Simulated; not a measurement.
# YPO4 (I4_1/amd): the host for defect calculations, part 2 of 2

Aim: the runs on the perfect crystal YPO4 (I4_1/amd) that a defect calculation needs first.

Plane-wave PAW DFT, LDA; single point of the host's primitive cell on a dense mesh (the session's first sound run).

So far: The starting structure; Primitive cell on a dense mesh; Self-consistent run; Defect free supercell relaxed from its symmetric sites.

**5. Defect free supercell relaxed from displaced atoms**

This step: plane-wave PAW DFT, LDA; relaxation of the defect-free supercell from random displacements, a test of the host's stability.

Input file pristine.rattled/input.yaml:

```yaml
crystal:
  lattice:
    - [6.8120032221, 0.0, 0.0]
    - [0.0, 6.8120032221, 0.0]
    - [0.0, 0.0, 5.961320213]
  atoms:
    - { symbol: "Y", position: [0.0, 0.0, 0.0] }
    - { symbol: "Y", position: [0.5, 0.5, 0.5] }
    - { symbol: "Y", position: [0.0, 0.5, 0.25] }
    - { symbol: "Y", position: [0.5, 0.0, 0.75] }
    - { symbol: P, position: [0.0, 0.5, 0.75] }
    - { symbol: P, position: [0.5, 0.0, 0.25] }
    - { symbol: P, position: [0.0, 0.0, 0.5] }
    - { symbol: P, position: [0.5, 0.5, 0.0] }
    - { symbol: O, position: [0.0, 0.8237721919, 0.3389202657] }
    - { symbol: O, position: [0.5, 0.3237721919, 0.8389202657] }
    - { symbol: O, position: [0.1762278081, 0.5, 0.5889202657] }
    - { symbol: O, position: [0.6762278081, 0.0, 0.0889202657] }
    - { symbol: O, position: [0.3237721919, 0.0, 0.0889202657] }
    - { symbol: O, position: [0.8237721919, 0.5, 0.5889202657] }
    - { symbol: O, position: [0.0, 0.1762278081, 0.3389202657] }
    - { symbol: O, position: [0.5, 0.6762278081, 0.8389202657] }
    - { symbol: O, position: [0.3237721919, 0.5, 0.1610797343] }
    - { symbol: O, position: [0.8237721919, 0.0, 0.6610797343] }
    - { symbol: O, position: [0.0, 0.6762278081, 0.9110797343] }
    - { symbol: O, position: [0.5, 0.1762278081, 0.4110797343] }
    - { symbol: O, position: [0.0, 0.3237721919, 0.9110797343] }
    - { symbol: O, position: [0.5, 0.8237721919, 0.4110797343] }
    - { symbol: O, position: [0.1762278081, 0.0, 0.6610797343] }
    - { symbol: O, position: [0.6762278081, 0.5, 0.1610797343] }
basis:
  ecutwfc: 420
  xc_grid: 2
hamiltonian:
  xc: lda
kpoints:
  mp_grid: { grid: [1, 1, 1] }
scf:
  occupations: { method: fermi_dirac, width: 0.01 }
  max_iter: 80
output:
  forces: true
relax:
  f_tol: 0.01
  max_steps: 120
  random_displacement: { amplitude: 0.08, seed: 57 }
checkpoint:
  write: "../pristine.rattled.run"
  compress: false
  write_wavefunctions: false
  write_every: 100000
```

Started as:

```bash
$ dft run input.yaml --threads 4 --pin off --max-ram 7536MiB --backend cpu --events-out ev --progress --plain --runs-dir out
```

Numbers of over 12 decimals in the logs are rounded to 6 here.

The program printed:

```text
[...]
Crystal: 24 atoms, lattice volume = 276.625 Å³
Basis set: ecut = 420 eV, 5375 PW (Γ), exchange–correlation on 96×96×80 points (8 copies of the dense FFT grid, shifted against one another)
Bands: 104, of which v1, the nominal top of the filled ones, is band 80 counted from 1 (79 counted from 0)
Symmetry: 1 space group operations
k-points: 1
[...]
SCF iter   1: F=—  HF=-26802.088966 eV  |F-HF|=—  |Δ(HF+E_count)|=         —  Δρ=1.31e-2  dr2=3.57e-1  ethr=1.77e-3  ⟨swp⟩=7.0  Hψ=514  notcnv=0  defer=8
[...]
SCF iter   7: F=-26801.987676 eV  HF=-26801.987677 eV  |F-HF|=1.05e-6  |Δ(HF+E_count)|=   3.79e-7  Δρ=2.63e-5  dr2=1.53e-6  ethr=1.56e-9  ⟨swp⟩=5.0  Hψ=376  notcnv=0
SCF 1 converged in 7 iterations: F = -26801.987676 eV  dr2 = 1.53e-6
[...]
relax step   1: F+E_penalty+E_count = -26801.98767637 eV  Δ(F+E_penalty+E_count) = +0.000e0 eV  max|allowed force component| = 7.328e0 eV/Å  Δτ_max = 0.0000 Å  (7 SCF iters, dr2 threshold 2.50e-6 eV, accepted)
[...]
relax step   2: F+E_penalty+E_count = -26803.20506266 eV  Δ(F+E_penalty+E_count) = -1.217e0 eV  max|allowed force component| = 3.391e0 eV/Å  Δτ_max = 0.0952 Å  (6 SCF iters, dr2 threshold 1.00e-4 eV, accepted)
relax step   3: F+E_penalty+E_count = -26803.89422178 eV  Δ(F+E_penalty+E_count) = -6.892e-1 eV  max|allowed force component| = 6.146e-2 eV/Å  Δτ_max = 0.1052 Å  (6 SCF iters, dr2 threshold 1.00e-4 eV, accepted)
relax step   4: F+E_penalty+E_count = -26803.89422975 eV  Δ(F+E_penalty+E_count) = -7.973e-6 eV  max|allowed force component| = 6.262e-2 eV/Å  Δτ_max = 0.0000 Å  (4 SCF iters, accepted)
relax step   5: F+E_penalty+E_count = -26803.89713599 eV  Δ(F+E_penalty+E_count) = -2.906e-3 eV  max|allowed force component| = 3.005e-3 eV/Å  Δτ_max = 0.0230 Å  (6 SCF iters, dr2 threshold 2.45e-7 eV, accepted)
iter 1 solved again at ethr=3.47e-11 eV; its pass at ethr=3.10e-3 eV (dr2=5.56e-8 eV) is discarded
[...]
SCF iter   2: F=-26803.897136 eV  HF=-26803.897136 eV  |F-HF|=3.32e-9  |Δ(HF+E_count)|=   1.10e-9  Δρ=2.33e-6  dr2=1.66e-8  ethr=3.47e-11  ⟨swp⟩=4.0  Hψ=285  notcnv=0
SCF 6 converged in 2 iterations: F = -26803.897136 eV  dr2 = 1.66e-8
relax step   6: F+E_penalty+E_count = -26803.89713600 eV  Δ(F+E_penalty+E_count) = -1.318e-8 eV  max|allowed force component| = 2.997e-3 eV/Å  Δτ_max = 0.0000 Å  (2 SCF iters, accepted)
SCF converged after 2 iterations
Free energy (F): -26803.897136 eV
[...]
Internal energy: -26803.897136 eV  (E = F + TS)
E sigma→0 (E₀):  -26803.897136 eV
Fermi energy:    9.992966 eV
[...]
--- Forces (eV/Å), atoms counted from 1 ---
  atom   1  Y     -0.00018685     0.00087824     0.00058815
  atom   2  Y      0.00084808    -0.00129907    -0.00026441
  atom   3  Y      0.00094546     0.00116029     0.00053184
  atom   4  Y      0.00002446    -0.00060265     0.00043855
  atom   5  P      0.00015076     0.00099193     0.00054633
  atom   6  P      0.00003916    -0.00183317     0.00004696
  atom   7  P      0.00026770     0.00207644     0.00093184
  atom   8  P      0.00098941    -0.00157775     0.00065443
  atom   9  O     -0.00200826     0.00052865    -0.00061055
  atom  10  O     -0.00061876    -0.00004098     0.00015880
  atom  11  O      0.00006646     0.00299671     0.00000203
  atom  12  O     -0.00072216     0.00022202     0.00109550
  atom  13  O      0.00001783    -0.00130871    -0.00015786
  atom  14  O      0.00163516     0.00114734    -0.00030546
  atom  15  O     -0.00010470     0.00085635     0.00092197
  atom  16  O      0.00152532    -0.00139142     0.00024051
  atom  17  O      0.00138092    -0.00141376    -0.00004493
  atom  18  O      0.00017959    -0.00035082    -0.00160201
  atom  19  O     -0.00131794    -0.00035809    -0.00033678
  atom  20  O      0.00014439    -0.00052362     0.00016075
  atom  21  O      0.00063948     0.00222342    -0.00196566
  atom  22  O     -0.00100648    -0.00036851    -0.00087523
  atom  23  O     -0.00156405     0.00059375    -0.00104692
  atom  24  O     -0.00130908    -0.00260947     0.00090568
  max |Σ_I F_I| component: 1.59e-5 eV/Å
--- Relaxed structure (6 steps of the walk, 6 accepted, 0 SCFs on fresh bases) ---
  F+E_penalty+E_count = -26803.89713600 eV   max|allowed force component| = 2.997e-3 eV/Å
  atoms:
    - { symbol: Y, position: [0.001454, 0.000550, 0.004073] }
    - { symbol: Y, position: [0.501093, 0.501463, 0.504065] }
    - { symbol: Y, position: [0.001077, 0.500591, 0.254072] }
    - { symbol: Y, position: [0.501436, 0.001501, 0.754063] }
    - { symbol: P, position: [0.001127, 0.500556, 0.754081] }
    - { symbol: P, position: [0.501443, 0.001405, 0.254063] }
    - { symbol: P, position: [0.001429, 0.000653, 0.504080] }
    - { symbol: P, position: [0.501088, 0.501494, 0.004057] }
    - { symbol: O, position: [0.001673, 0.821847, 0.348426] }
    - { symbol: O, position: [0.501340, 0.322673, 0.848444] }
    - { symbol: O, position: [0.179872, 0.500210, 0.598347] }
    - { symbol: O, position: [0.680189, 0.001130, 0.098316] }
    - { symbol: O, position: [0.322660, 0.001591, 0.098391] }
    - { symbol: O, position: [0.822335, 0.500768, 0.598402] }
    - { symbol: O, position: [0.001186, 0.179373, 0.348313] }
    - { symbol: O, position: [0.500795, 0.680208, 0.848257] }
    - { symbol: O, position: [0.322345, 0.501291, 0.159809] }
    - { symbol: O, position: [0.822675, 0.000503, 0.659807] }
    - { symbol: O, position: [0.001434, 0.679386, 0.909684] }
    - { symbol: O, position: [0.501663, 0.180201, 0.409736] }
    - { symbol: O, position: [0.000886, 0.321852, 0.909907] }
    - { symbol: O, position: [0.501263, 0.822674, 0.409818] }
    - { symbol: O, position: [0.180202, 0.000922, 0.659789] }
    - { symbol: O, position: [0.679888, 0.501814, 0.159714] }
```

Elapsed: 2.6 s, on 4 threads of Intel Xeon Platinum 8488C (Sapphire Rapids), shared host; peak memory 0.54 GiB.

Relaxation path:

| step | energy less that of the first step (eV) | largest force component (eV/Å) |
| --- | --- | --- |
| 1 | 0.0000 | 7.3280 |
| 2 | -1.2174 | 3.3914 |
| 3 | -1.9065 | 0.0615 |
| 4 | -1.9066 | 0.0626 |
| 5 | -1.9095 | 0.0030 |
| 6 | -1.9095 | 0.0030 |

The atoms that moved most (Å, from the sites as typed, ahead of the random displacement, the mean shift of all atoms taken out):

| atom | dx | dy | dz | length |
| --- | --- | --- | --- | --- |
| O9 | 0.003 | -0.020 | 0.032 | 0.038 |
| O20 | 0.003 | 0.020 | -0.032 | 0.038 |
| O16 | -0.003 | 0.020 | 0.031 | 0.037 |
| O21 | -0.003 | -0.020 | -0.031 | 0.037 |
| O14 | -0.018 | -0.002 | 0.032 | 0.037 |
| O23 | 0.018 | -0.001 | -0.032 | 0.037 |
| O17 | -0.018 | 0.002 | -0.032 | 0.037 |
| O24 | 0.016 | 0.005 | -0.032 | 0.037 |

Final coordinates:

```xyz
24
Lattice="6.8120 0.0000 0.0000 0.0000 6.8120 0.0000 0.0000 0.0000 5.9613" Properties=species:S:1:pos:R:3 pbc="T T T"
Y     0.0099    0.0037    0.0243
Y     3.4134    3.4160    3.0049
Y     0.0073    3.4100    1.5146
Y     3.4158    0.0102    4.4952
P     0.0077    3.4098    4.4953
P     3.4158    0.0096    1.5146
P     0.0097    0.0044    3.0050
P     3.4134    3.4162    0.0242
O     0.0114    5.5984    2.0771
O     3.4151    2.1981    5.0578
O     1.2253    3.4074    3.5669
O     4.6335    0.0077    0.5861
O     2.1980    0.0108    0.5865
O     5.6018    3.4112    3.5673
O     0.0081    1.2219    2.0764
O     3.4114    4.6336    5.0567
O     2.1958    3.4148    0.9527
O     5.6041    0.0034    3.9333
O     0.0098    4.6280    5.4229
O     3.4173    1.2275    2.4426
O     0.0060    2.1925    5.4242
O     3.4146    5.6041    2.4431
O     1.2275    0.0063    3.9332
O     4.6314    3.4184    0.9521
```

The relaxation ends 80 meV an atom lower than the displaced start, with a largest force component of 0.0030 eV/Å.

**6. Results**

```json
{
  "supercell relaxed in its symmetry less the displaced and relaxed one": "0.000 eV",
  "energy an atom at the zone centre alone less that on the dense mesh": "0.078 eV"
}
```

**Reading.** Step 4: From the first step to the last the energy fell by 0.143 eV, and the largest move was 0.036 Å (O19 and 15 other atoms alike). Step 5: The energy fell by 1.909 eV from the randomly displaced start; against the sites as typed, O9 ends farthest off, by 0.04 Å, once the mean shift is taken out. The displaced cell ends within 0.01 eV of the symmetric one relaxed in its symmetry, so no lower structure shows in this supercell. All at zero temperature.

[Logs are printed without paths, hosts, clocks, repeated set-up lines and the standing remarks that a program may print on its own settings, such as how far it seeks lower states.]

[Hosts, paths, dates, database ids (printed as entryN), source tags and the programs' standing remarks are cut or masked in the printed files.]

[Runs of the host that timed out are not shown.]

[For some hosts the program warned that the k-mesh of the response run may be too coarse for force constants and the static dielectric constant; such warnings are not always shown.]
